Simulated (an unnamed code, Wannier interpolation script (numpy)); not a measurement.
## Strain and the Hall conductivities of LuSb

Aim: follow the Hall conductivities of LuSb as the cell is strained.

Program: the unnamed code. Level of theory: PBE, plane waves, spinors with spin–orbit coupling; Wannier interpolation. Results are calculated unless marked as measured.

## 1. Starting point

The structure is cubic, space group Fm-3m (No. 225). The conventional cell has a = 6.079 Å, b = 6.079 Å, c = 6.079 Å, α = 90.00°, β = 90.00°, γ = 90.00°. Lu has 6 Sb at 3.04 Å nearest. Sb has 6 Lu at 3.04 Å nearest. Farther neighbours are not listed.

Structure file:

```cif
data_structure
_symmetry_space_group_name_H-M 'Fm-3m'
_symmetry_Int_Tables_number 225
_cell_length_a 6.0787
_cell_length_b 6.0787
_cell_length_c 6.0787
_cell_angle_alpha 90.000
_cell_angle_beta 90.000
_cell_angle_gamma 90.000
_cell_volume 224.61
loop_
_atom_site_label
_atom_site_type_symbol
_atom_site_symmetry_multiplicity
_atom_site_Wyckoff_symbol
_atom_site_fract_x
_atom_site_fract_y
_atom_site_fract_z
_atom_site_occupancy
Lu1 Lu 4 a 0.00000 0.00000 0.00000 1
Sb1 Sb 4 b 0.50000 0.00000 0.00000 1
```

The cell is taken from the Materials Project. The cell comes from a database of computed structures and need not be a phase that has been made.

## 2. The state with spin–orbit coupling, the unnamed code

Without spin–orbit coupling the spin Hall conductivity of a non-magnetic crystal vanishes, so the run uses two-component states. It also sets the energy scale for the windows of the Wannier step. A path through the zone is solved too, as a test for the model.

Input file input.yaml:

```yaml
crystal:
  lattice:
    - [0.0, 3.0393308489, 3.0393308489]
    - [3.0393308489, 0.0, 3.0393308489]
    - [3.0393308489, 3.0393308489, 0.0]
  atoms:
    - { symbol: Lu, position: [0.0, 0.0, 0.0] }
    - { symbol: Sb, position: [0.5, 0.5, 0.5] }
kpoints:
  mp_grid: { grid: [6, 6, 6] }
  band_path:
    path:
      - [0.0, 0.0, 0.0]
      - [0.5, 0.0, 0.5]
      - [0.625, 0.25, 0.625]
      - [0.375, 0.375, 0.75]
      - [0.0, 0.0, 0.0]
      - [0.5, 0.5, 0.5]
    npoints: 15
scf:
  occupations: { method: fermi_dirac, width: 0.05 }
  n_extra_bands: 20
  max_iter: 120
hamiltonian:
  xc: pbe
magnetization:
  noncollinear: true
  spin_orbit: true
output:
  write_bands: true
  eigenvalues: true
checkpoint:
  write: ck
```

Launch:

```
$ dft run input.yaml --threads 2 --pin off --max-ram 5120MiB --backend cpu --events-out ev --progress --plain --runs-dir out
```

Numbers of over 12 decimals in the logs are rounded to 6 here.

The program printed:

```text
scf.n_extra_bands = 20 over 40 filled bands (N_el = 40.0): the run solves 60 bands
Engine: dft, aarch64-unknown-linux-gnu
Pseudopotentials: kind: paw_fr
Pseudopotential: Lu, paw_fr, valence charge 25, recommended cutoff 420 eV (normal), Lu.paw#standard-fr
Pseudopotential: Sb, paw_fr, valence charge 15, recommended cutoff 420 eV (normal), Sb.paw#standard-fr
Functional definition: PBE
[...]
k-point 0: bands = [... 36 lower, 13.4939, 13.4939, 13.4939, 13.4939, 13.5273, 13.5273, 13.5273, 13.5273, ... 16 higher]
  k-point 1: bands = [... 36 lower, 11.8187, 11.8187, 12.0716, 12.0716, 13.9557, 13.9557, 14.0494, 14.0494, ... 16 higher]
  k-point 2: bands = [... 36 lower, 10.7695, 10.7695, 11.0191, 11.0191, 14.4817, 14.4817, 14.9396, 14.9396, ... 16 higher]
  k-point 15: bands = [... 36 lower, 9.9008, 9.9008, 10.2315, 10.2315, 13.8231, 13.8231, 14.6659, 14.6659, ... 16 higher]
[key lines of the parts left out:]
SCF converged after 8 iterations
Magnetization: |M| = 0.0000 μB,  M = (+0.0000, +0.0000, +0.0000) μB
Free energy (F): -21238.460382 eV
Fermi energy:    12.277913 eV
```

Elapsed: 20 s, on 2 threads of Arm Neoverse V2, shared host; peak memory 0.59 GiB; 40 s of CPU time.

This step gave:

```
Fermi energy : 12.28 eV
```

The run, held to time reversal, converged; its Fermi energy lies at 12.28 eV on this program's zero.

## 3. Wannier functions

Hall sums need up to millions of k-points, far too many to solve directly. Wannier functions carry the Hamiltonian from a coarse mesh to any point. States in the frozen window are kept exactly on the mesh, and the wide outer window gives the s and p orbitals states to project on.

Trial orbitals: Lu 6s, Lu 6p, Lu 5d, Lu 4f, Sb 5s and Sb 5p (40 spinor functions). The windows are counted from the Fermi energy of the run before: outer to 26.9 eV above it, frozen to 3.0 eV.

input.yaml, the sections that differ from step 2:

```yaml
kpoints:
  mp_grid: { grid: [6, 6, 6] }
checkpoint:
  read: ck
output:
  wannier:
    kmesh: [4, 4, 4]
    projections:
      - { species: Lu, l: s, shell: 6 }
      - { species: Lu, l: p, shell: 6 }
      - { species: Lu, l: d, shell: 5 }
      - { species: Lu, l: f, shell: 4 }
      - { species: Sb, l: s, shell: 5 }
      - { species: Sb, l: p, shell: 5 }
    seedname: w
    disentanglement: { window: [1.84, 39.21], frozen_window: [1.84, 15.28] }
# crystal, scf, hamiltonian, magnetization: as in step 2
```

The program printed:

```text
Lu: projections on atomic orbitals take those of the free atom [Kr 4d10] 4f14 5s2 5p6 5d1 6s2, of charge +0.00 (hamiltonian.pseudopotentials.projection_atoms); the dataset's partial waves leave at most 6.8e-7 of an orbital's norm unspanned inside its sphere
[...]
k-point 0: bands = [... 36 lower, 13.4939, 13.4939, 13.4939, 13.4939, 13.5273, 13.5273, 13.5273, 13.5273, ... 16 higher]
  k-point 1: bands = [... 36 lower, 11.8187, 11.8187, 12.0716, 12.0716, 13.9557, 13.9557, 14.0494, 14.0494, ... 16 higher]
  k-point 2: bands = [... 36 lower, 10.7695, 10.7695, 11.0191, 11.0191, 14.4817, 14.4817, 14.9396, 14.9396, ... 16 higher]
  k-point 15: bands = [... 36 lower, 9.9008, 9.9008, 10.2315, 10.2315, 13.8231, 13.8231, 14.6659, 14.6659, ... 16 higher]
[key lines of the parts left out:]
SCF converged after 2 iterations
Magnetization: |M| = 0.0000 μB,  M = (+0.0000, +0.0000, +0.0000) μB
Free energy (F): -21238.460382 eV
Fermi energy:    12.277913 eV
```

Elapsed: 38 s, on 2 threads; peak memory 0.93 GiB; 72 s of CPU time.

The run warns that some states missed the solver's threshold; the test on the path below shows whether that reached the model.

The run wrote the overlaps, projections and energies for the next step.

## 4. Interpolation on dense meshes

The spin Berry curvature peaks sharply where spin–orbit coupling splits states near the Fermi energy, so the sum is repeated on finer meshes, and a temperature smooths the occupation step.

A script picks the subspace from the projections, lowers the spread by a short descent, and takes spin and orbital operators from the orthonormalised projections. Pairs of states closer than 0.02 eV are damped in the spin and orbital sums (the key broadening serves the optics alone). Meshes are rounded to multiples of the Wannier mesh, and the results are averaged over the point group, which imposes its zeros and equalities. The tops of the windows are set anew from the energies on the Wannier mesh. The key l_leaves_out drops the listed p shells from the orbital operator. 

Input file berry.in:

```
seed = w
model = projections
fermi_energy = 12.27791
temperature = 300
threads = 2
electrons = 22
meshes = 20 20 20  40 40 40  60 60 60
reduce_mesh = true
outer_window = 1.84 38.94
frozen_window = 1.84 15.28
subspace_iterations = 15
spread_steps = 150
start = atomic
l_leaves_out = 2  # p shells of the metals
broadening = 0.1
bands_file = bands.tsv
path = 0 0 0  0.5 0 0.5  0.625 0.25 0.625  0.375 0.375 0.75  0 0 0  0.5 0.5 0.5
check_window = 1.5
```

Launch:

```
$ python berry.py berry.in
```

The program printed:

```text
Wannier interpolation of Berry-phase quantities

 bands 96, functions 40, k-points 64 (4 4 4), neighbours 8
 states in the outer window: 70 to 76; frozen: 22 to 32
 subspace: Omega_I = 33.8312 A^2 after 15 iterations; least singular value of the projections 1.57e-01; spread descent 24 steps; share on the trial orbitals 0.9900
 total spread 59.3712 A^2
   n      centre (A)                     spread (A^2)
   1    0.0000    0.0000    0.0000     2.7249
   2    0.0000    0.0000    0.0000     2.7249
   3    0.0000    0.0000    0.0000     3.0334
   4    0.0000    0.0000    0.0000     3.0334
   5    0.0000    0.0000    0.0000     3.0334
   6    0.0000    0.0000    0.0000     3.0334
[...]
sums are averaged over 96 operations of the point group (48 with time reversal)
 Fermi level of the model for 22 electrons at 300 K: 12.4044 eV (+126 meV from the typed one)

 bands on the path within 1.5 eV of the Fermi level: miss against the run's own, r.m.s. 41.8 meV, largest 164 meV (654 levels)
 model ready after 10 s

 anomalous Hall conductivity at the Fermi level (S/cm)
   mesh            T = 0: yz          zx          xy    |  T: yz          zx          xy       seconds   points summed
   20   20   20          0.0         0.0         0.0  |         0.0         0.0         0.0      13.3      8000
   40   40   40          0.0         0.0         0.0  |         0.0         0.0         0.0       5.2      3008
   60   60   60          0.0         0.0         0.0  |         0.0         0.0         0.0      12.4      7680
 mesh 20 20 20: spin Hall z:xy x:yz y:zx      44.1      44.1      44.1; orbital     -21.9     -21.9     -21.9; Nernst   0.000   0.000   0.000
 mesh 40 40 40: spin Hall z:xy x:yz y:zx      46.0      46.0      46.0; orbital     -19.7     -19.7     -19.7; Nernst   0.000   0.000   0.000
 mesh 60 60 60: spin Hall z:xy x:yz y:zx      44.7      44.7      44.7; orbital     -19.9     -19.9     -19.9; Nernst   0.000   0.000   0.000
 largest part removed by the averaging on the shifted mesh 20 20 20 (noise of model and mesh): ahc 0, shc 4, ohc 3

 at the Fermi level, T = 300 K: states below 22.000, density of states 0.306 /eV a cell
[...]
plasma energies xx yy zz (eV):    2.645    2.645    2.645
[...]
spin Hall conductivity ((hbar/e) S/cm); rows current, columns field
   x         0.0        0.0        0.0
             0.0        0.0       44.7
             0.0      -44.7        0.0
   y         0.0        0.0      -44.7
             0.0        0.0        0.0
            44.7        0.0        0.0
   z         0.0       44.7        0.0
           -44.7        0.0        0.0
             0.0        0.0        0.0
 orbital (atom-centred) Hall conductivity ((hbar/e) S/cm); rows current, columns field
   x         0.0        0.0        0.0
             0.0        0.0      -19.9
             0.0       19.9        0.0
   y         0.0        0.0       19.9
             0.0        0.0        0.0
           -19.9        0.0        0.0
   z         0.0      -19.9        0.0
            19.9        0.0        0.0
             0.0        0.0        0.0
[...]
done after 41 s
```

It took 41 s on 2 threads; peak memory 0.43 GiB; 74 s of CPU time.

Counting electrons on the dense mesh moves the Fermi energy by +126 meV from the typed one; the mesh and smearing of the self-consistent run and the miss of the model all enter. All sums of the script use the moved value.

The model follows the run's bands within 1.5 eV of the Fermi energy to 42 meV r.m.s. and 164 meV at worst, inside the 50 and 400 meV that were set as limits.

On the meshes from coarse to fine the spin Hall component z:xy at 300 K reads 44, 46 and 45 (hbar/e) S/cm. The last step changes it by about 3 %, so at the Fermi energy the sum has settled for this model.

T = 300 K, mesh [60, 60, 60]. The spin Hall conductivity, z:xy = x:yz = y:zx by shift of the Fermi energy, zero at the neutral filling:

shift of the Fermi energy (eV), spin Hall conductivity, z:xy = x:yz = y:zx ((hbar/e) S/cm) and a bar from the least value:
```
    -1.50        249 ##############################
    -1.40        222 ############################
    -1.35        205 ###########################
    -1.25        166 #########################
    -1.20        151 ########################
    -1.10        124 ######################
    -1.00        104 #####################
    -0.95         97 ####################
    -0.85         92 ####################
    -0.75        106 #####################
    -0.70        126 ######################
    -0.60        168 #########################
    -0.55        172 #########################
    -0.45        155 ########################
    -0.35        126 ######################
    -0.30        112 #####################
    -0.20         88 ####################
    -0.10         67 ##################
    -0.05         55 ##################
     0.00         45 #################
     0.05         34 ################
     0.10         22 ################
     0.20          3 ##############
     0.30        -15 #############
     0.35        -22 #############
     0.45        -38 ############
     0.55        -50 ###########
     0.60        -56 ###########
     0.70        -67 ##########
     0.75        -74 #########
     0.85        -83 #########
     0.95       -100 ########
     1.00       -105 ########
     1.10       -118 #######
     1.20       -149 #####
     1.25       -165 ####
     1.35       -185 ##
     1.40       -195 ##
     1.50       -223
```

## 5. The state with spin–orbit coupling, the unnamed code

The cell is changed (volume strain -0.030, counted from the unstrained cell), and the chain is run anew.

The cell differs from the one that the last finished run ended in (a 4.298 → 4.255 Å, b 4.298 → 4.255 Å, c 4.298 → 4.255 Å).

input.yaml, the sections that differ from step 3:

```yaml
crystal:
  lattice:
    - [0.0, 3.00862844, 3.00862844]
    - [3.00862844, 0.0, 3.00862844]
    - [3.00862844, 3.00862844, 0.0]
  atoms:
    - { symbol: Lu, position: [0.0, 0.0, 0.0] }
    - { symbol: Sb, position: [0.5, 0.5, 0.5] }
kpoints:
  mp_grid: { grid: [6, 6, 6] }
  band_path:
    path:
      - [0.0, 0.0, 0.0]
      - [0.5, 0.0, 0.5]
      - [0.625, 0.25, 0.625]
      - [0.375, 0.375, 0.75]
      - [0.0, 0.0, 0.0]
      - [0.5, 0.5, 0.5]
    npoints: 15
output:
  write_bands: true
  eigenvalues: true
checkpoint:
  write: ck
# scf, hamiltonian, magnetization: as in step 3
```

Launch:

```
$ dft run input.yaml --threads 2 --pin off --max-ram 5120MiB --backend cpu --events-out ev --progress --plain --runs-dir out
```

The program printed:

```text
[...]
Crystal: 2 atoms, lattice volume = 54.467 Å³
Basis set: ecut = 420 eV, 1067 PW (Γ)
Bands: 60, of which v1, the nominal top of the filled ones, is band 40 counted from 1 (39 counted from 0)
Symmetry: 48 space group operations + 48 with time reversal
[...]
k-points: 16 of 216
Projection manifold: j_resolved (fully-relativistic pseudo-atomic orbitals)
[...]
k-point 0: bands = [... 36 lower, 13.9806, 13.9806, 13.9806, 13.9806, 14.0333, 14.0333, 14.0333, 14.0333, ... 16 higher]
  k-point 1: bands = [... 36 lower, 12.2826, 12.2826, 12.5331, 12.5331, 14.4375, 14.4375, 14.5216, 14.5216, ... 16 higher]
  k-point 2: bands = [... 36 lower, 11.1927, 11.1927, 11.4436, 11.4436, 14.9988, 14.9988, 15.4433, 15.4433, ... 16 higher]
  k-point 15: bands = [... 36 lower, 10.3260, 10.3260, 10.6568, 10.6568, 14.3026, 14.3026, 15.2365, 15.2365, ... 16 higher]
[key lines of the parts left out:]
SCF converged after 8 iterations
Magnetization: |M| = 0.0000 μB,  M = (+0.0000, +0.0000, +0.0000) μB
Free energy (F): -21238.448469 eV
Fermi energy:    12.718632 eV
```

Run time: 20 s. Hardware: 2 threads; peak memory 0.58 GiB; 39 s of CPU time.

Numbers from this step:

```
Fermi energy : 12.72 eV
```

The run, held to time reversal, converged; its Fermi energy lies at 12.72 eV on this program's zero.

## 6. The Wannier set

The Wannier step is made anew for this run.

Trial orbitals: Lu 6s, Lu 6p, Lu 5d, Lu 4f, Sb 5s and Sb 5p (40 spinor functions). The windows are counted from the Fermi energy of the run before: outer to 27.5 eV above it, frozen to 3.0 eV.

input.yaml, the sections that differ from step 5:

```yaml
kpoints:
  mp_grid: { grid: [6, 6, 6] }
checkpoint:
  read: ck
output:
  wannier:
    kmesh: [4, 4, 4]
    projections:
      - { species: Lu, l: s, shell: 6 }
      - { species: Lu, l: p, shell: 6 }
      - { species: Lu, l: d, shell: 5 }
      - { species: Lu, l: f, shell: 4 }
      - { species: Sb, l: s, shell: 5 }
      - { species: Sb, l: p, shell: 5 }
    seedname: w
    disentanglement: { window: [2.16, 40.2], frozen_window: [2.16, 15.72] }
# crystal, scf, hamiltonian, magnetization: as in step 5
```

The program printed:

```text
[...]
Crystal: 2 atoms, lattice volume = 54.467 Å³
Basis set: ecut = 420 eV, 1067 PW (Γ)
Bands: 60, of which v1, the nominal top of the filled ones, is band 40 counted from 1 (39 counted from 0)
Symmetry: 48 space group operations + 48 with time reversal
[...]
k-points: 16 of 216
Projection manifold: j_resolved (fully-relativistic pseudo-atomic orbitals)
[...]
k-point 0: bands = [... 36 lower, 13.9806, 13.9806, 13.9806, 13.9806, 14.0332, 14.0332, 14.0332, 14.0332, ... 16 higher]
  k-point 1: bands = [... 36 lower, 12.2826, 12.2826, 12.5331, 12.5331, 14.4375, 14.4375, 14.5216, 14.5216, ... 16 higher]
  k-point 2: bands = [... 36 lower, 11.1926, 11.1926, 11.4435, 11.4435, 14.9988, 14.9988, 15.4433, 15.4433, ... 16 higher]
  k-point 15: bands = [... 36 lower, 10.3260, 10.3260, 10.6567, 10.6567, 14.3026, 14.3026, 15.2365, 15.2365, ... 16 higher]
[key lines of the parts left out:]
SCF converged after 2 iterations
Magnetization: |M| = 0.0000 μB,  M = (+0.0000, +0.0000, +0.0000) μB
Free energy (F): -21238.448469 eV
Fermi energy:    12.718620 eV
```

It took 38 s on 2 threads; peak memory 0.92 GiB.

The run warns that some states missed the solver's threshold; the test on the path below shows whether that reached the model.

The run wrote the overlaps, projections and energies for the next step.

## 7. Berry-phase sums

The script again builds its own model from the overlaps and sums it.

Changes to berry.in since step 4:

```diff
@@ -2,3 +2,3 @@
 model = projections
-fermi_energy = 12.27791
+fermi_energy = 12.71863
 temperature = 300
@@ -8,4 +8,4 @@
 reduce_mesh = true
-outer_window = 1.84 38.94
-frozen_window = 1.84 15.28
+outer_window = 2.16 39.89
+frozen_window = 2.16 15.72
 subspace_iterations = 15
```

Launch:

```
$ python berry.py berry.in
```

The program printed:

```text
Wannier interpolation of Berry-phase quantities

 bands 96, functions 40, k-points 64 (4 4 4), neighbours 8
 states in the outer window: 70 to 76; frozen: 22 to 32
 subspace: Omega_I = 33.3667 A^2 after 15 iterations; least singular value of the projections 1.50e-01; spread descent 24 steps; share on the trial orbitals 0.9899
 total spread 58.3953 A^2
   n      centre (A)                     spread (A^2)
   1    0.0000    0.0000    0.0000     2.6636
   2    0.0000    0.0000    0.0000     2.6636
   3    0.0000    0.0000    0.0000     2.9835
   4    0.0000    0.0000    0.0000     2.9835
   5    0.0000    0.0000    0.0000     2.9835
   6    0.0000    0.0000    0.0000     2.9835
[...]
sums are averaged over 96 operations of the point group (48 with time reversal)
 Fermi level of the model for 22 electrons at 300 K: 12.8531 eV (+134 meV from the typed one)

 bands on the path within 1.5 eV of the Fermi level: miss against the run's own, r.m.s. 41.7 meV, largest 181 meV (642 levels)
 model ready after 10 s

 anomalous Hall conductivity at the Fermi level (S/cm)
   mesh            T = 0: yz          zx          xy    |  T: yz          zx          xy       seconds   points summed
   20   20   20          0.0         0.0         0.0  |         0.0         0.0         0.0      13.0      8000
   40   40   40          0.0         0.0         0.0  |         0.0         0.0         0.0       5.2      3008
   60   60   60          0.0         0.0         0.0  |         0.0         0.0         0.0      12.5      7680
 mesh 20 20 20: spin Hall z:xy x:yz y:zx      29.8      29.8      29.8; orbital     -13.5     -13.5     -13.5; Nernst   0.000   0.000   0.000
 mesh 40 40 40: spin Hall z:xy x:yz y:zx      31.5      31.5      31.5; orbital     -11.0     -11.0     -11.0; Nernst   0.000   0.000   0.000
 mesh 60 60 60: spin Hall z:xy x:yz y:zx      28.8      28.8      28.8; orbital      -9.7      -9.7      -9.7; Nernst   0.000   0.000   0.000
 largest part removed by the averaging on the shifted mesh 20 20 20 (noise of model and mesh): ahc 0, shc 3, ohc 4

 at the Fermi level, T = 300 K: states below 22.000, density of states 0.309 /eV a cell
[...]
plasma energies xx yy zz (eV):    2.785    2.785    2.785
[...]
spin Hall conductivity ((hbar/e) S/cm); rows current, columns field
   x         0.0        0.0        0.0
             0.0        0.0       28.8
             0.0      -28.8        0.0
   y         0.0        0.0      -28.8
             0.0        0.0        0.0
            28.8        0.0        0.0
   z         0.0       28.8        0.0
           -28.8        0.0        0.0
             0.0        0.0        0.0
 orbital (atom-centred) Hall conductivity ((hbar/e) S/cm); rows current, columns field
   x         0.0        0.0        0.0
             0.0        0.0       -9.7
             0.0        9.7        0.0
   y         0.0        0.0        9.7
             0.0        0.0        0.0
            -9.7        0.0        0.0
   z         0.0       -9.7        0.0
             9.7        0.0        0.0
             0.0        0.0        0.0
[...]
done after 41 s
```

Elapsed: 41 s, on 2 threads; peak memory 0.43 GiB.

Counting electrons on the dense mesh moves the Fermi energy by +134 meV from the typed one; the mesh and smearing of the self-consistent run and the miss of the model all enter. All sums of the script use the moved value.

The model follows the run's bands within 1.5 eV of the Fermi energy to 42 meV r.m.s. and 181 meV at worst, inside the 50 and 400 meV that were set as limits.

On the meshes from coarse to fine the spin Hall component z:xy at 300 K reads 30, 32 and 29 (hbar/e) S/cm. The value is small, and the last step changes it by about 3.

[end of part 1 of 2]

[Logs and program files are shortened in this print: banners, set-up blocks, solver, clock and traceback lines can be left out without a mark of their own.]

[Logs are printed without paths, hosts, clocks, repeated set-up lines and the standing remarks that a program may print on its own settings, such as how far it seeks lower states.]

[Hosts, paths, dates, database ids (printed as entryN), source tags and the programs' standing remarks are cut or masked in the printed files.]

[Where a cell is said to come from a database of computed structures, the database is the Materials Project.]

[Lattice constants of own cells that a recipe calls measured were typed without a cited source.]
